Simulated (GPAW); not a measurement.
# Local fields in the dielectric function of CdWO4 (P2/c)

Wanted: the dielectric function of CdWO4 (P2/c), with cost.

Main program and level: GPAW 26.7.0; LDA and many-body steps on it, plane waves.

**The experiments to reproduce.**

- ε∞ 4.46 ± 0.01: xx component, along a; generalized infrared ellipsometry; 300 K; bulk crystal (polished single crystals, (001) and (010) cuts) (“Anisotropy, phonon modes, and lattice anharmonicity from dielectric function tensor analysis of monoclinic cadmium tungstate”, 2017, arxiv:1701.00813).

**1. The starting structure**

It takes space group P2/c (No. 13, monoclinic). The conventional cell has a = 5.040 Å, b = 5.870 Å, c = 5.084 Å, α = 90.00°, β = 91.48°, γ = 90.00°. Nearest to Cd lie 6 O at 2.20 to 2.43 Å. Nearest to W lie 6 O at 1.78 to 2.15 Å. Nearest to O lie 2 W at 1.92 to 2.15 Å and 1 Cd at 2.20 Å. O has 1 W at 1.78 Å and 2 Cd at 2.28 to 2.43 Å nearest. Farther neighbours and most contacts between anions are not listed.

Structure file:

```cif
data_structure
_symmetry_space_group_name_H-M 'P2/c'
_symmetry_Int_Tables_number 13
_cell_length_a 5.0400
_cell_length_b 5.8701
_cell_length_c 5.0841
_cell_angle_alpha 90.000
_cell_angle_beta 91.476
_cell_angle_gamma 90.000
_cell_volume 150.36
loop_
_atom_site_label
_atom_site_type_symbol
_atom_site_symmetry_multiplicity
_atom_site_Wyckoff_symbol
_atom_site_fract_x
_atom_site_fract_y
_atom_site_fract_z
_atom_site_occupancy
Cd1 Cd 2 f 0.50000 0.69729 0.25000 1
W1 W 2 e 0.00000 0.17855 0.25000 1
O1 O 4 g 0.20180 0.09550 0.95040 1
O2 O 4 g 0.24200 0.37030 0.38390 1
```

The cell and positions come from the Crystallography Open Database and are kept as given unless a step says otherwise. Spin-orbit coupling is left out unless a step names it.

**2. Empty states on the mesh, 6×4×6 mesh, 199 bands**

This step: GPAW 26.7.0; DFT, LDA, plane waves, PAW.

The sums over transitions need many empty states on a uniform mesh; this step solves for them.

run.py reads:

```python
import json
import numpy as np
from gpaw.mpi import world
from gpaw import GPAW

calc = GPAW('gs.gpw').fixed_density(kpts={'size': (6, 4, 6), 'gamma': True},
    nbands=232,
    convergence={'bands': 199},
    update_fermi_level=True,
    txt='nscf.txt')
calc.write('full.gpw', mode='all')
res = {}
kpts = calc.get_ibz_k_points()
res['kpts'] = kpts
res['eigenvalues'] = [calc.get_eigenvalues(kpt=k) for k in range(len(kpts))]
res['n_electrons'] = calc.get_number_of_electrons()

if world.rank == 0:
    with open('result.json', 'w') as f:
        json.dump(res, f, default=lambda x: x.tolist())
```

Started as:

```sh
$ mpirun -n 8 gpaw python run.py
```

Numbers of over 12 decimals in the logs are rounded to 6 here.

The program printed:

```text
Diagonalizing LCAO Hamiltonian
Converting LCAO to pw mode
convergence criteria:
- Maximum integral of absolute [eigenst]ate change: 4e-08 eV^2 / valence electron
maximum number of iterations: 100

SCF iterations
|iter     |     time |      energy | eigst |  dens |
|iter:   1|  |             | +3.77 |       |
|iter:   2|  |             | +2.53 |       |
|iter:   3|  |             | +1.44 |       |
[...]
|iter:  16|  |             | -7.02 |       |
|iter:  17|  |             | -7.22 |       |
|iter:  18|  |             | -7.69c|       |
SCF steps: 18
  __  _  _
 | _ |_)|_||  |
 |__||  | ||/\| - 26.7.0

Input parameters:
  mode=PW(ecut=600.0),
  convergence={'bands': 199},
  gpts=array([30, 35, 30]),
  kpts=MonkhorstPack(size=(6, 4, 6), gamma=True),
  maxiter=100,
  nbands=232,
  occupations=Occupations(name='fermi-dirac', width=0.001, fixmagmom=False),
  parallel={},
  xc=XC(name='LDA')
# Writing to full.gpw (mode='all')
  [... matrices ...]
```

Run time: 5.3 min. Hardware: 8 MPI ranks of Intel Xeon 6975P-C (Granite Rapids), shared host; peak memory 4.1 GiB.

This step gave:

- gap: 2.930 eV
- k of the valence top: 0.1667, 0.5, 0.5
- k of the conduction bottom: 0, 0.5, 0.1667
- least direct gap: 2.955 eV
- k points computed: 76
- lowest point of the top converged band, above the valence top: 52.1633 eV

On this mesh the gap is 2.930 eV.

**3. RPA response**

The response function is computed on a frequency grid, with local fields up to the given cutoff.

This step: linear response, RPA, on LDA, plane waves, PAW.

run.py reads:

```python
import json
import numpy as np
from gpaw.mpi import world
from gpaw.response.df import DielectricFunction

df = DielectricFunction('full.gpw',
    ecut=50,
    nbands=199,
    eta=0.2,
    frequencies={'type': 'nonlinear', 'domega0': 0.05, 'omega2': 10.0},
    intraband=False,
    txt='df.txt')
res = {'optical': {}, 'eels': []}
for d in 'xyz':
    y0, y = df.get_dielectric_function(direction=d, xc='RPA', filename=None)
    res['optical'][d] = [y0.real, y0.imag, y.real, y.imag]
res['w'] = df.get_frequencies()
for q_c in [[0.1666666667, 0, 0], [0.5, 0, 0], [0.8333333333, 0, 0], [1.1666666667, 0, 0]]:
    res['eels'].append(df.get_eels_spectrum(q_c=q_c, xc='RPA', filename=None))

if world.rank == 0:
    with open('result.json', 'w') as f:
        json.dump(res, f, default=lambda x: x.tolist())
```

Started as:

```sh
$ mpirun -n 8 gpaw python run.py
```

The program printed:

```text
Using integrator: PointIntegrator
NonLinearFrequencyDescriptor(from 0.000 to 127.555 eV, 407 points)
Nonperiodic BCs:  [False False False]
Using integrator: PointIntegrator
NonLinearFrequencyDescriptor(from 0.000 to 127.555 eV, 407 points)
Nonperiodic BCs:  [False False False]

Calculating chi0 body with:
    Ground state adapter containing:
    Number of spins: 1
    Number of kpoints: 144
    Number of irreducible kpoints: 76
    Number of completely occupied states: 50
    Number of partially occupied states: 50
    Occupied states memory: 24.032593 M / cpu

    Linear response parametrization:
    q_c: [0.0, 0.0, 0.0]
    Number of frequency points: 407
    Planewave cutoff: 50.0
    Number of bands: 199
    Number of planewaves: 119
    Broadening (eta): 0.2
    comm.size: 8
    kncomm.size: 8
    blockcomm.size: 1

    Memory estimate of potentially large arrays:
        chi0_wGG: 87.944443 M / cpu
Integrating chi0 body.

Symmetries of q_c:
    Direct symmetries (Uq -> q): 2
    Indirect symmetries (TUq -> q): 0
In total 2 allowed symmetries.

  [... matrices ...]
76 groups of equivalent kpoints. 47.222222% reduction.

Integral kind: spectral function

Calculating chi0 optical extensions with:
    Ground state adapter containing:
    Number of spins: 1
    Number of kpoints: 144
    Number of irreducible kpoints: 76
    Number of completely occupied states: 50
    Number of partially occupied states: 50
    Occupied states memory: 24.032593 M / cpu

    Linear response parametrization:
    Number of frequency points: 407
    Planewave cutoff: 50.0
    Number of bands: 199
    Number of planewaves: 119
    Broadening (eta): 0.2
Integrating chi0 head and wings.

Symmetries of q_c:
    Direct symmetries (Uq -> q): 2
    Indirect symmetries (TUq -> q): 0
In total 2 allowed symmetries.

  [... matrices ...]
76 groups of equivalent kpoints. 47.222222% reduction.

Integral kind: spectral function wings

Calculating chi0 body with:
    Ground state adapter containing:
    Number of spins: 1
    Number of kpoints: 144
    Number of irreducible kpoints: 76
    Number of completely occupied states: 50
    Number of partially occupied states: 50
    Occupied states memory: 24.032593 M / cpu

    Linear response parametrization:
    q_c: [0.1666666667, 0.0, 0.0]
    Number of frequency points: 407
    Planewave cutoff: 50.0
    Number of bands: 199
    Number of planewaves: 123
    Broadening (eta): 0.2
    comm.size: 8
    kncomm.size: 8
    blockcomm.size: 1

    Memory estimate of potentially large arrays:
        chi0_wGG: 93.956039 M / cpu
Integrating chi0 body.

Symmetries of q_c:
    Direct symmetries (Uq -> q): 1
    Indirect symmetries (TUq -> q): 0
In total 1 allowed symmetries.

  [... matrices ...]
144 groups of equivalent kpoints. 0.0% reduction.

Integral kind: spectral function

[... 3 further calls ...]
```

Run time: 4 min. Hardware: 8 MPI ranks; peak memory 6 GiB.

Numbers from this step:

| Item | Value |
| --- | --- |
| ε at zero frequency | 4.628 |
| the same without local fields | 5.314 |

The static value is 4.63.

The ε₂ has structure finer than the step of the table below, so its rows give means over 2 eV, whole bins alone (the curve runs from 0 to 39.8 eV). Peaks (eV: height): xx, no local fields 4.6: 8.77; xx, local fields 5.0: 4.66; yy, no local fields 4.4: 5.48; yy, local fields 6.0: 3.84; zz, no local fields 5.2: 6.87.

RPA, broadening 0.2 eV. Table of ε₂ by photon energy; means over each step:

| photon energy (eV) | xx, no local fields | xx, local fields | yy, no local fields | yy, local fields | zz, no local fields | zz, local fields |
| --- | --- | --- | --- | --- | --- | --- |
| 2 | 0.246 | 0.154 | 0.154 | 0.108 | 0.182 | 0.161 |
| 4 | 5.27 | 2.61 | 3.32 | 2.14 | 3.69 | 3.07 |
| 6 | 4.56 | 4.11 | 4.05 | 3.46 | 4.71 | 4.15 |
| 8 | 3.29 | 3.52 | 3.30 | 3.17 | 3.62 | 3.62 |
| 10 | 3.24 | 2.91 | 3.47 | 3.25 | 3.13 | 3.19 |
| 12 | 2.24 | 2.24 | 2.30 | 2.40 | 2.04 | 1.98 |
| 14 | 1.73 | 1.62 | 1.86 | 1.69 | 1.84 | 1.63 |
| 16 | 1.62 | 1.42 | 1.70 | 1.54 | 1.76 | 1.53 |
| 18 | 1.27 | 1.13 | 1.34 | 1.19 | 1.48 | 1.30 |
| 20 | 1.15 | 0.943 | 1.21 | 0.982 | 1.26 | 1.04 |
| 22 | 0.912 | 0.849 | 0.877 | 0.793 | 0.879 | 0.868 |
| 24 | 0.740 | 0.733 | 0.721 | 0.690 | 0.673 | 0.672 |
| 26 | 0.599 | 0.621 | 0.658 | 0.651 | 0.547 | 0.535 |
| 28 | 0.551 | 0.550 | 0.547 | 0.527 | 0.495 | 0.462 |
| 30 | 0.481 | 0.476 | 0.463 | 0.431 | 0.493 | 0.455 |
| 32 | 0.464 | 0.412 | 0.424 | 0.364 | 0.468 | 0.408 |
| 34 | 0.414 | 0.344 | 0.403 | 0.325 | 0.398 | 0.342 |
| 36 | 0.354 | 0.306 | 0.381 | 0.329 | 0.343 | 0.296 |
| 38 | 0.322 | 0.305 | 0.327 | 0.313 | 0.325 | 0.297 |

Optical limit, local fields. The loss function by energy loss; read off at these points:

| energy loss (eV) | xx | yy | zz |
| --- | --- | --- | --- |
| 0.0 | 0 | 0 | 0 |
| 1.0 | 0.00176 | 0.00166 | 0.00179 |
| 2.0 | 0.00423 | 0.00390 | 0.00426 |
| 3.0 | 0.0145 | 0.00981 | 0.0117 |
| 4.0 | 0.0509 | 0.0502 | 0.0584 |
| 5.0 | 0.112 | 0.109 | 0.109 |
| 6.0 | 0.144 | 0.150 | 0.174 |
| 7.0 | 0.187 | 0.181 | 0.186 |
| 8.0 | 0.224 | 0.190 | 0.197 |
| 9.0 | 0.266 | 0.222 | 0.223 |
| 10.0 | 0.300 | 0.242 | 0.309 |
| 11.0 | 0.340 | 0.337 | 0.406 |
| 12.0 | 0.419 | 0.386 | 0.479 |
| 13.0 | 0.534 | 0.523 | 0.493 |
| 14.0 | 0.544 | 0.517 | 0.549 |
| 15.0 | 0.552 | 0.513 | 0.508 |
| 16.0 | 0.619 | 0.588 | 0.565 |
| 17.0 | 0.682 | 0.694 | 0.620 |
| 18.0 | 0.760 | 0.724 | 0.675 |
| 19.0 | 0.779 | 0.814 | 0.818 |
| 20.0 | 0.786 | 0.776 | 0.761 |
| 21.0 | 0.775 | 0.914 | 0.861 |
| 22.0 | 0.813 | 0.889 | 0.928 |
| 23.0 | 0.810 | 0.856 | 1.01 |
| 23.8 | 0.908 | 0.862 | 1.00 |
| 24.0 | 0.892 | 0.871 | 1.01 |
| 24.4 | 0.877 | 0.866 | 1.03 |
| 25.0 | 0.882 | 0.815 | 0.986 |
| 26.0 | 0.801 | 0.840 | 0.974 |
| 26.8 | 0.836 | 0.933 | 0.884 |
| 27.0 | 0.847 | 0.921 | 0.841 |
| 28.0 | 0.827 | 0.844 | 0.737 |
| 29.0 | 0.789 | 0.838 | 0.705 |
| 30.0 | 0.766 | 0.755 | 0.699 |
| 31.0 | 0.724 | 0.687 | 0.694 |
| 32.0 | 0.686 | 0.629 | 0.662 |
| 33.0 | 0.650 | 0.557 | 0.645 |
| 34.0 | 0.580 | 0.496 | 0.581 |
| 35.0 | 0.519 | 0.469 | 0.514 |
| 36.0 | 0.460 | 0.462 | 0.444 |
| 37.0 | 0.448 | 0.462 | 0.438 |
| 38.0 | 0.433 | 0.444 | 0.441 |
| 39.0 | 0.418 | 0.417 | 0.397 |

RPA, local fields; q along the first reciprocal vector. Table of -Im 1/eps(q) by energy loss; read off at these points:

| energy loss (eV) | q = 0.208 1/A | q = 0.624 1/A | q = 1.039 1/A | q = 1.455 1/A |
| --- | --- | --- | --- | --- |
| 0.0 | 0 | 0 | 0 | 0 |
| 2.0 | 0.00380 | 0.00281 | 0.00197 | 0.00139 |
| 4.0 | 0.0447 | 0.0270 | 0.0169 | 0.0120 |
| 6.0 | 0.135 | 0.0989 | 0.0539 | 0.0350 |
| 8.0 | 0.209 | 0.162 | 0.102 | 0.0737 |
| 10.0 | 0.275 | 0.227 | 0.152 | 0.103 |
| 12.0 | 0.389 | 0.335 | 0.246 | 0.172 |
| 14.0 | 0.535 | 0.508 | 0.405 | 0.248 |
| 16.0 | 0.609 | 0.607 | 0.522 | 0.373 |
| 18.0 | 0.732 | 0.638 | 0.545 | 0.431 |
| 20.0 | 0.743 | 0.640 | 0.510 | 0.393 |
| 22.0 | 0.763 | 0.630 | 0.486 | 0.373 |
| 24.0 | 0.834 | 0.737 | 0.576 | 0.440 |
| 26.0 | 0.776 | 0.749 | 0.617 | 0.481 |
| 26.8 | 0.818 | 0.807 | 0.654 | 0.503 |
| 28.0 | 0.803 | 0.772 | 0.657 | 0.498 |
| 30.0 | 0.775 | 0.740 | 0.642 | 0.532 |
| 32.0 | 0.749 | 0.774 | 0.724 | 0.594 |
| 34.0 | 0.651 | 0.645 | 0.670 | 0.636 |
| 36.0 | 0.524 | 0.560 | 0.594 | 0.598 |
| 38.0 | 0.504 | 0.556 | 0.593 | 0.613 |

**4. ALDA response**

This step: linear response, ALDA, on LDA, plane waves, PAW.

run.py, as its differences from that of step 3:

```diff
@@ -14,7 +14,7 @@
 for d in 'xyz':
-    y0, y = df.get_dielectric_function(direction=d, xc='RPA', filename=None)
+    y0, y = df.get_dielectric_function(direction=d, xc='ALDA', filename=None)
     res['optical'][d] = [y0.real, y0.imag, y.real, y.imag]
 res['w'] = df.get_frequencies()
-for q_c in [[0.1666666667, 0, 0], [0.5, 0, 0], [0.8333333333, 0, 0], [1.1666666667, 0, 0]]:
-    res['eels'].append(df.get_eels_spectrum(q_c=q_c, xc='RPA', filename=None))
+for q_c in [[0.8333333333, 0, 0]]:
+    res['eels'].append(df.get_eels_spectrum(q_c=q_c, xc='ALDA', filename=None))
```

Started as:

```sh
$ mpirun -n 8 gpaw python run.py
```

The program printed:

```text
Using integrator: PointIntegrator
NonLinearFrequencyDescriptor(from 0.000 to 127.555 eV, 407 points)
Nonperiodic BCs:  [False False False]
Using integrator: PointIntegrator
NonLinearFrequencyDescriptor(from 0.000 to 127.555 eV, 407 points)
Nonperiodic BCs:  [False False False]

Calculating chi0 body with:
    Ground state adapter containing:
    Number of spins: 1
    Number of kpoints: 144
    Number of irreducible kpoints: 76
    Number of completely occupied states: 50
    Number of partially occupied states: 50
    Occupied states memory: 24.032593 M / cpu

    Linear response parametrization:
    q_c: [0.0, 0.0, 0.0]
    Number of frequency points: 407
    Planewave cutoff: 50.0
    Number of bands: 199
    Number of planewaves: 119
    Broadening (eta): 0.2
    comm.size: 8
    kncomm.size: 8
    blockcomm.size: 1

    Memory estimate of potentially large arrays:
        chi0_wGG: 87.944443 M / cpu
Integrating chi0 body.

Symmetries of q_c:
    Direct symmetries (Uq -> q): 2
    Indirect symmetries (TUq -> q): 0
In total 2 allowed symmetries.

  [... matrices ...]
76 groups of equivalent kpoints. 47.222222% reduction.

Integral kind: spectral function

Calculating chi0 optical extensions with:
    Ground state adapter containing:
    Number of spins: 1
    Number of kpoints: 144
    Number of irreducible kpoints: 76
    Number of completely occupied states: 50
    Number of partially occupied states: 50
    Occupied states memory: 24.032593 M / cpu

    Linear response parametrization:
    Number of frequency points: 407
    Planewave cutoff: 50.0
    Number of bands: 199
    Number of planewaves: 119
    Broadening (eta): 0.2
Integrating chi0 head and wings.

Symmetries of q_c:
    Direct symmetries (Uq -> q): 2
    Indirect symmetries (TUq -> q): 0
[...]
In total: 0.999948 of the surface norm square is covered on average
      In total: 0.999948 of the surface norm square could be covered on average

[...]
(4,-2)  0.00000000  0.00000000  yes
      (4,-1)  0.00000000  0.00000000  yes
[...]
[... further lines of this kind ...]
[...]
Calculating ALDA kernel
Calculating f(G)
    Calculating PAW corrections

[...]
Calculating ALDA kernel
Calculating f(G)
    Calculating PAW corrections

[...]
[... matrices ...]

Calculating chi0 body with:
    Ground state adapter containing:
    Number of spins: 1
    Number of kpoints: 144
    Number of irreducible kpoints: 76
    Number of completely occupied states: 50
    Number of partially occupied states: 50
    Occupied states memory: 24.032593 M / cpu

    Linear response parametrization:
    q_c: [0.8333333333, 0.0, 0.0]
    Number of frequency points: 407
    Planewave cutoff: 50.0
    Number of bands: 199
    Number of planewaves: 123
    Broadening (eta): 0.2
    comm.size: 8
    kncomm.size: 8
    blockcomm.size: 1

    Memory estimate of potentially large arrays:
        chi0_wGG: 93.956039 M / cpu
Integrating chi0 body.

Symmetries of q_c:
    Direct symmetries (Uq -> q): 1
    Indirect symmetries (TUq -> q): 0
In total 1 allowed symmetries.

  [... matrices ...]
144 groups of equivalent kpoints. 0.0% reduction.

Integral kind: spectral function

Calculating ALDA kernel
Calculating f(G)
    Calculating PAW corrections

[...]
RSHE of atom 2
      (l,m)   max weight  avg weight  included
      In total: 0.999948 of the surface norm square is covered on average
      In total: 0.999948 of the surface norm square could be covered on average

    RSHE of atom 3
      (l,m)   max weight  avg weight  included
      In total: 0.999948 of the surface norm square is covered on average
      In total: 0.999948 of the surface norm square could be covered on average

[... further lines of this kind ...]
[... further lines of this kind ...]
[... further lines of this kind ...]
[... further lines of this kind ...]
```

The job ended after 2 min (8 MPI ranks; peak memory 6.1 GiB; 16 min of CPU time).

This step gave:

| Item | Value |
| --- | --- |
| ε at zero frequency | 4.701 |
| the same without local fields | 5.314 |

The static value is 4.70.

**5. RPA response, local-field cutoff (6×4×6 mesh, 199 bands, screening to 15 eV, broadening 0.2 eV)**

This step: linear response, RPA, on LDA, plane waves, PAW.

run.py, as its differences from that of step 4:

```diff
@@ -6,3 +6,3 @@
 df = DielectricFunction('full.gpw',
-    ecut=50,
+    ecut=15,
     nbands=199,
@@ -14,3 +14,3 @@
 for d in 'xyz':
-    y0, y = df.get_dielectric_function(direction=d, xc='ALDA', filename=None)
+    y0, y = df.get_dielectric_function(direction=d, xc='RPA', filename=None)
     res['optical'][d] = [y0.real, y0.imag, y.real, y.imag]
@@ -18,3 +18,3 @@
 for q_c in [[0.8333333333, 0, 0]]:
-    res['eels'].append(df.get_eels_spectrum(q_c=q_c, xc='ALDA', filename=None))
+    res['eels'].append(df.get_eels_spectrum(q_c=q_c, xc='RPA', filename=None))
```

Started as:

```sh
$ mpirun -n 8 gpaw python run.py
```

The program printed:

```text
Using integrator: PointIntegrator
NonLinearFrequencyDescriptor(from 0.000 to 127.555 eV, 407 points)
Nonperiodic BCs:  [False False False]
Using integrator: PointIntegrator
NonLinearFrequencyDescriptor(from 0.000 to 127.555 eV, 407 points)
Nonperiodic BCs:  [False False False]

Calculating chi0 body with:
    Ground state adapter containing:
    Number of spins: 1
    Number of kpoints: 144
    Number of irreducible kpoints: 76
    Number of completely occupied states: 50
    Number of partially occupied states: 50
    Occupied states memory: 24.032593 M / cpu

    Linear response parametrization:
    q_c: [0.0, 0.0, 0.0]
    Number of frequency points: 407
    Planewave cutoff: 15.0
    Number of bands: 199
    Number of planewaves: 19
    Broadening (eta): 0.2
    comm.size: 8
    kncomm.size: 8
    blockcomm.size: 1

    Memory estimate of potentially large arrays:
        chi0_wGG: 2.241928 M / cpu
Integrating chi0 body.

Symmetries of q_c:
    Direct symmetries (Uq -> q): 2
    Indirect symmetries (TUq -> q): 0
In total 2 allowed symmetries.

  [... matrices ...]
76 groups of equivalent kpoints. 47.222222% reduction.

Integral kind: spectral function

Calculating chi0 optical extensions with:
    Ground state adapter containing:
    Number of spins: 1
    Number of kpoints: 144
    Number of irreducible kpoints: 76
    Number of completely occupied states: 50
    Number of partially occupied states: 50
    Occupied states memory: 24.032593 M / cpu

    Linear response parametrization:
    Number of frequency points: 407
    Planewave cutoff: 15.0
    Number of bands: 199
    Number of planewaves: 19
    Broadening (eta): 0.2
Integrating chi0 head and wings.

Symmetries of q_c:
    Direct symmetries (Uq -> q): 2
    Indirect symmetries (TUq -> q): 0
In total 2 allowed symmetries.

  [... matrices ...]
76 groups of equivalent kpoints. 47.222222% reduction.

Integral kind: spectral function wings

Calculating chi0 body with:
    Ground state adapter containing:
    Number of spins: 1
    Number of kpoints: 144
    Number of irreducible kpoints: 76
    Number of completely occupied states: 50
    Number of partially occupied states: 50
    Occupied states memory: 24.032593 M / cpu

    Linear response parametrization:
    q_c: [0.8333333333, 0.0, 0.0]
    Number of frequency points: 407
    Planewave cutoff: 15.0
    Number of bands: 199
    Number of planewaves: 23
    Broadening (eta): 0.2
    comm.size: 8
    kncomm.size: 8
    blockcomm.size: 1

    Memory estimate of potentially large arrays:
        chi0_wGG: 3.285263 M / cpu
Integrating chi0 body.

Symmetries of q_c:
    Direct symmetries (Uq -> q): 1
    Indirect symmetries (TUq -> q): 0
In total 1 allowed symmetries.

  [... matrices ...]
144 groups of equivalent kpoints. 0.0% reduction.

Integral kind: spectral function
```

It took 1.8 min on 8 MPI ranks; peak memory 4.8 GiB; 13 min of CPU time.

This step gave:

| Property | Result |
| --- | --- |
| ε at zero frequency | 4.817 |
| the same without local fields | 5.314 |

The static value is 4.82.

(Part 1 of 2 ends here.)

[Paths, hosts, dates, memory and timing lines, banners, echoed tables and standing remarks are left out of the program output.]

[Logs are printed without paths, hosts, clocks, repeated set-up lines and the standing remarks that a program may print on its own settings, such as how far it seeks lower states.]

[Runs of the session that timed out or met a known fault of the program may be left out.]

[Hosts, paths, dates, database ids (printed as entryN), source tags and the programs' standing remarks are cut or masked in the printed files.]
